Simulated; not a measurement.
# Angle-resolved view of monolayer T-SnSe2, part 3 of 4

Aim: the bands that angle-resolved photoemission would see on monolayer T-SnSe2, and the vacuum level. Spin–orbit coupling is left out of the bands unless a step names it.

DFT, LDA, plane-wave PAW, default files, scalar-relativistic.

So far: Set-up; The crystal that the slab is cut from; Relaxation; Bands by layer.

## Step 4: Bands by layer (continued)

Peaks of A(k,E) at the labelled points: for each region the eleven nearest the zero at most, each over 6 % of that point's highest, and the highest may be left out; weight and spread sum the levels within three half widths or 0.3 eV, so near peaks share levels. Peaks of the spectral function, the first 40 of 60 rows:

```
point  weight on  E (eV)  A (1/eV)  weight near the peak  rms spread of levels (eV)
    K      total   -4.36     12.62                     2                          0
    K      total      -4     6.536                     1                          0
    K      total    -1.4     12.28                     2                          0
    K      total    1.42     6.231                     1                          0
    K      total    4.78      12.7                     2                          0
    K        top   -4.36     3.251                 0.514                          0
    K        top      -4     2.163                 0.334                          0
    K        top    -1.4     4.199                 0.684                          0
    K        top    1.42     2.207                 0.354                          0
    K        top    4.78     3.353                 0.528                          0
    K     middle   -4.36     4.171                 0.665                          0
    K     middle      -4     0.825                 0.118                          0
    K     middle    -1.4     2.166                 0.353                          0
    K     middle    1.42     1.451                 0.233                          0
    K     middle    4.78     4.715                 0.743                          0
    Γ      total   -6.28     6.174                     1                          0
    Γ      total   -1.78     6.306                     1                          0
    Γ      total   -0.84     12.76                     2                          0
    Γ      total    -0.4     12.86                     2                          0
    Γ      total    1.34     6.399                     1                          0
    Γ      total    2.74     6.342                     1                          0
    Γ      total    4.32     12.38                     2                          0
    Γ        top   -6.28     1.662                 0.269                          0
    Γ        top   -1.78     2.016                  0.32                          0
    Γ        top   -0.84     4.032                 0.631                          0
    Γ        top    -0.4     4.538                 0.707                          0
    Γ        top    1.34     1.568                 0.245                          0
    Γ        top    2.74     1.452                 0.229                          0
    Γ        top    4.32     2.121                 0.342                          0
    Γ     middle   -6.28      2.42                 0.392                          0
    Γ     middle   -1.78     1.173                 0.186                          0
    Γ     middle   -0.84     2.359                 0.371                          0
    Γ     middle    -0.4     1.646                 0.254                          0
    Γ     middle    1.34     1.728                  0.27                          0
    Γ     middle    2.74      1.73                 0.273                          0
    Γ     middle    4.32     6.138                 0.995                          0
    M      total   -5.18     6.313                     1                          0
    M      total   -2.96     6.711                     2                      0.106
    M      total   -2.74     6.584                     2                      0.106
    M      total   -1.28     6.281                     1                          0
```

The DOS has structure finer than the step of the table below, so its rows give means over 1 eV, whole bins alone (the curve runs from -23.4 to 6.67 eV). Peaks (eV: height): total -21.5: 36.1, -12.2: 4.93, -1.3: 4.66, 4.9: 5.42; Se 4p -3.0: 2.89, -2.7: 1.80, -1.3: 4.43, -0.9: 3.56; Se 4s -12.2: 4.38; Sn 5p -3.0: 0.906, 4.1: 1.61, 4.9: 2.38, 5.3: 1.83; Sn 5s -7.7: 1.23, -6.4: 0.498, 1.5: 0.725, 2.0: 0.526.

Table of DOS by E, zero at the Fermi level; means over each step; values in states/eV/cell:

```
E (eV)    total   Se 4p    Se 4s    Sn 5p    Sn 5s    Sn 4d
   -22     4.46  0.0141   0.0131  0.00152   2.1e-4     4.43
   -21     5.54  0.0113  0.00589  0.00137   1.4e-4     5.52
   -20        0       0        0        0        0        0
   -19        0       0        0        0        0        0
   -18        0       0        0        0        0        0
   -17        0       0        0        0        0        0
   -16        0       0        0        0        0        0
   -15  0.00708  2.9e-4  0.00453   1.3e-4  0.00212        0
   -14    0.659  0.0304    0.416   0.0701    0.141   3.2e-4
   -13     1.61  0.0321     1.19    0.299   0.0787  0.00388
   -12     1.73  0.0109     1.51    0.157   0.0280   0.0165
   -11        0       0        0        0        0        0
   -10        0       0        0        0        0        0
    -9        0       0        0        0        0        0
    -8    0.705   0.247   0.0462   5.0e-4    0.407   7.9e-4
    -7    0.917   0.301    0.164  0.00113    0.445   6.5e-4
    -6    0.378   0.140    0.105   1.3e-4    0.130   3.3e-4
    -5     1.01   0.607   0.0403    0.347   3.0e-4   8.8e-4
    -4     1.39   0.895   0.0570    0.405   0.0124  0.00220
    -3     2.23    1.60   0.0714    0.511   0.0208  0.00242
    -2     1.88    1.61   0.0255    0.206   0.0157  0.00422
    -1     3.24    3.08   0.0147   0.0866   0.0126   0.0133
     0    0.352   0.304   8.4e-4  0.00211   0.0342  0.00120
     1     1.02   0.609  0.00672   0.0316    0.328   6.2e-4
     2    0.884   0.526  0.00944   0.0308    0.292   3.2e-4
     3    0.156  0.0193   0.0243   0.0985   3.8e-4        0
     4     1.83   0.433    0.129     1.02  0.00973   1.2e-4
     5     3.95   0.958   0.0947     1.63  0.00370   2.3e-4
     6     2.46   0.262   0.0206    0.437  0.00309   6.8e-5
```

Simulated valence spectra by photon energy, shown to 13 eV, since a deeper line would dwarf them at some energies; the 100 % can be that line's tail at the edge; this run's widths, added to any smearing of the DOS itself: Gaussian 0.45 eV, Lorentzian 0.05 eV. Intensity against binding energy, zero at the Fermi level; values in % of the maximum within 13 eV:

```
binding energy (eV)  40.8 eV  400 eV  1486.7 eV  5950 eV
               -1.0    0.339   0.333      0.278    0.135
               -0.5    0.597   0.585      0.491    0.235
                0.0     4.48    4.37       3.66     1.69
                0.5     38.9    38.0       31.9     14.7
                1.0     91.6    89.4       75.2     35.0
                1.5     91.1    89.1       75.4     35.8
                2.0     40.6    39.6       34.1     17.1
                2.5     39.0    37.7       33.1     17.5
                3.0     61.2    59.7       52.9     28.8
                3.5     38.2    37.1       33.2     18.5
                4.0     27.9    27.2       24.4     13.9
                4.5     31.1    29.8       26.9     15.3
                5.0     24.1    23.1       21.0     12.2
                5.5     3.04    3.02       2.75     1.67
                6.0     4.24    6.19       5.91     5.15
                6.5     15.9    24.4       23.6     21.5
                7.0     13.5    20.5       20.0     18.6
                7.5     21.2    30.8       29.9     27.7
                8.0     8.24    11.8       11.4     10.5
                8.5    0.490   0.646      0.594    0.498
                9.0    0.290   0.362      0.317    0.242
                9.5    0.261   0.327      0.283    0.211
               10.0    0.269   0.350      0.304    0.232
               10.5    0.311   0.434      0.385    0.312
               11.0    0.424   0.664      0.612    0.536
               11.5     1.25    2.39       2.33     2.25
               12.0     28.3    59.5       59.2     59.2
               12.5     42.0    86.6       87.2     87.3
```

Maxima picked by a test of local sharpness, so broad peaks and shoulders can be missing; peaks within 0.45 eV of a curve's cut are left out. Valence peaks, by row:

```
photon energy (eV)  binding energy (eV)  height (% of the maximum within 13 eV)  main shell  its share (%)
              40.8                 21.5                                    3504       Sn 4d          99.95
              40.8                 12.3                                   47.87       Se 4s          76.64
              40.8                  7.6                                   22.37       Se 4p          60.21
              40.8                  6.5                                   16.09       Se 4p          57.11
              40.8                 4.65                                   32.56       Se 4p          75.06
              40.8                    3                                   61.76       Se 4p          83.01
              40.8                 1.25                                     100       Se 4p          94.86
               400                 21.5                                    3134       Sn 4d          99.93
               400                 12.3                                     100       Se 4s          90.25
               400                  7.6                                   32.34       Sn 5s          45.55
               400                  6.5                                   24.64       Se 4p          36.47
               400                 4.65                                   31.17       Se 4p          76.67
               400                    3                                   60.24       Se 4p          83.23
               400                 1.25                                   97.72       Se 4p          94.92
              1487                 21.5                                    1987       Sn 4d          99.89
              1487                 12.3                                     100       Se 4s          91.56
              1487                  7.6                                   31.31       Sn 5s          50.61
              1487                  6.5                                    23.8       Se 4s          36.69
              1487                 4.65                                   28.21       Se 4p          71.42
              1487                    3                                   53.35       Se 4p          79.22
              1487                 1.25                                   82.38       Se 4p          94.92
              5950                 21.5                                   466.4       Sn 4d          99.64
              5950                 12.3                                     100       Se 4s           94.8
              5950                  7.6                                   29.03       Sn 5s          67.58
              5950                  6.5                                   21.67       Sn 5s          41.99
              5950                  4.7                                   16.09       Se 4p          57.21
              5950                    3                                   29.04       Se 4p          66.76
              5950                  1.3                                   38.58       Se 4p          92.65
```

From the Fermi level. The planar mean, electrostatic potential by z:

```
z (Å)  planar mean, electrostatic potential (eV)
    0                                       5.70
    1                                       5.70
    2                                       5.70
    3                                       5.70
    4                                       5.70
    5                                       5.67
    6                                       5.10
    7                                      -1.44
    8                                      -4.19
    9                                      -1.40
   10                                      -4.37
   11                                      -1.71
   12                                       5.01
   13                                       5.67
   14                                       5.70
   15                                       5.70
   16                                       5.70
   17                                       5.70
```

Shapes are the site's partial DOS without matrix elements, which overweights lines from ligand s bands. Intensity against emission energy less the core level's binding energy, zero at the Fermi level; read off at these points; values in % of the unpolarised maximum:

```
emission energy less the core level's binding energy (eV)  Se K-beta valence  Se K-beta valence, E along x  Se K-beta valence, E along y  Se K-beta valence, E along z  Se L3-N1
                                                    -23.0              0.792                         0.772                         0.772                         0.833     0.513
                                                    -22.0               1.09                          1.06                          1.06                          1.14      1.06
                                                    -21.0               1.16                          1.14                          1.14                          1.20      1.09
                                                    -20.0               1.03                          1.01                          1.01                          1.08     0.893
                                                    -19.0               1.05                          1.03                          1.03                          1.10      1.11
                                                    -18.0               1.17                          1.14                          1.14                          1.23      1.55
                                                    -17.0               1.36                          1.32                          1.32                          1.45      2.38
                                                    -16.0               1.67                          1.59                          1.59                          1.82      4.27
                                                    -15.0               2.20                          2.04                          2.04                          2.52      10.7
                                                    -14.0               3.01                          2.77                          2.77                          3.49      34.2
                                                    -13.0               3.57                          3.40                          3.40                          3.89      76.5
                                                    -12.0               3.85                          3.80                          3.80                          3.94      78.9
                                                    -11.0               4.49                          4.55                          4.55                          4.36      17.4
                                                    -10.0               6.08                          6.32                          6.32                          5.60      6.54
                                                     -9.0               9.54                          10.2                          10.2                          8.16      4.19
                                                     -8.0               16.4                          17.9                          17.9                          13.5      6.01
                                                     -7.0               22.7                          22.9                          22.9                          22.3      10.8
                                                     -6.0               28.2                          27.8                          27.8                          29.1      7.77
                                                     -5.0               42.1                          43.9                          43.9                          38.7      4.61
                                                     -4.0               60.8                          61.7                          61.7                          58.9      4.83
                                                     -3.0               79.5                          77.1                          77.1                          84.2      4.86
                                                     -2.0               95.0                          87.0                          87.0                           111      2.81
                                                     -1.5               99.9                          89.9                          89.9                           120      2.28
                                                     -1.4               99.8                          89.8                          89.8                           120      2.16
                                                     -1.0               94.0                          86.1                          86.1                           110      1.68
                                                      0.0               54.8                          53.6                          53.6                          57.3     0.753
                                                      1.0               26.4                          25.9                          25.9                          27.4     0.463
```

Recipe: projected DOS times atomic cross section and asymmetry factor (linear light, 54.7° from the polarisation), occupied states only, Fermi edge at 300 K, a Lorentzian width of 0.05 eV growing by 0 eV per eV of binding energy, and a resolution of 0.45 eV. Each atom is damped by exp[−depth/(λ cos θ)], θ = 0° from the normal, λ from the universal curve. Curves are cut 10 eV under the photon energy, above any shell that the free atom's threshold puts out of reach, or at the lower edge of the window: 23.4 eV at 40.8 eV, 23.4 eV at 400 eV, 23.4 eV at 1486.7 eV and 23.4 eV at 5950 eV. Matrix elements of the solid and inelastic losses aren't modelled, nor non-dipole terms, which matter above 3 keV.

Share of each shell in the spectrum's area (%), by photon energy:

```
shell  40.8 eV  400 eV  1486.7 eV  5950 eV
Se 4s      2.1     5.6        8.2     24.1
Se 4p      9.9    10.3       12.7     16.4
Sn 5s      0.5     1.0        1.6      5.8
Sn 5p      1.2     0.9        1.6      3.6
Sn 4d     86.3    82.1       75.9     50.2
```

Cross sections used, in Mb an electron:

```
shell  40.8 eV  400 eV  1486.7 eV  5950 eV
Se 4s    0.075  0.0099     0.0011   6.6e-5
Se 4p     0.14  0.0076     6.9e-4   1.9e-5
Sn 5s    0.048  0.0053     6.1e-4   4.4e-5
Sn 5p    0.081  0.0029     3.7e-4   1.7e-5
Sn 4d      1.2   0.054     0.0037   5.0e-5
```

Regions along c: top from 10.2 to 14.6 Å, middle from 8.3 to 9.8 Å.

States with weight above 0.08 nearest the zero at K of the zone, within the window kept, -7.8 to 4.9 eV (levels that the program groups as degenerate share a row):

```
E (eV)  weight, total  weight, top  weight, middle
 -7.85           1.00         0.14            0.51
 -4.35           2.00         0.51            0.67
 -3.99           1.00         0.33            0.12
 -1.41           2.00         0.68            0.35
  1.41           1.00         0.35            0.23
  4.78           2.00         0.53            0.74
```

States with weight above 0.08 nearest the zero at Γ of the zone, within the window kept, -7.8 to 4.9 eV (levels that the program groups as degenerate share a row):

```
E (eV)  weight, total  weight, top  weight, middle
 -6.29           1.00         0.27            0.39
 -1.79           1.00         0.32            0.19
 -0.85           2.00         0.63            0.37
 -0.40           2.00         0.71            0.25
  1.34           1.00         0.24            0.27
  2.73           1.00         0.23            0.27
  4.31           2.00         0.34            0.99
```

States with weight above 0.08 nearest the zero at M of the zone, within the window kept, -7.8 to 4.9 eV (levels that the program groups as degenerate share a row):

```
E (eV)  weight, total  weight, top  weight, middle
 -7.72           1.00         0.18            0.45
 -5.18           1.00         0.28            0.25
 -2.96           1.00         0.30            0.28
 -2.75           1.00         0.25            0.30
 -1.27           1.00         0.33            0.20
 -0.75           1.00         0.39            0.07
  0.32           1.00         0.28            0.30
  3.62           1.00         0.27            0.21
  4.82           1.00         0.32            0.24
```

The largest force component on a free atom is 0.096 eV/Å. The relaxation held a dispersion term that this run leaves out, so the two needn't agree; the term doesn't enter the levels. At the Fermi level the DOS is 0.00 states/eV a cell, a small value.

Cost of the run (SCF, states at listed k-points, fields at the nuclei and DOS, LDA, SnSe2, 3 atoms, k-mesh 12×12×1, cutoff 420 eV): 8.9 s of wall time on 2 threads of Arm Neoverse V2, shared host.

[end of part 3 of 4]

[Logs are printed without paths, hosts, clocks, repeated set-up lines and the standing remarks that a program may print on its own settings, such as how far it seeks lower states.]

[Hosts, paths, dates, database ids (printed as entryN), source tags and the programs' standing remarks are cut or masked in the printed files.]

[Maps of the electrostatic potential energy from the program leave out the sawtooth potential of an applied field or a dipole correction, so their vacuum need not be flat; work functions include it.]
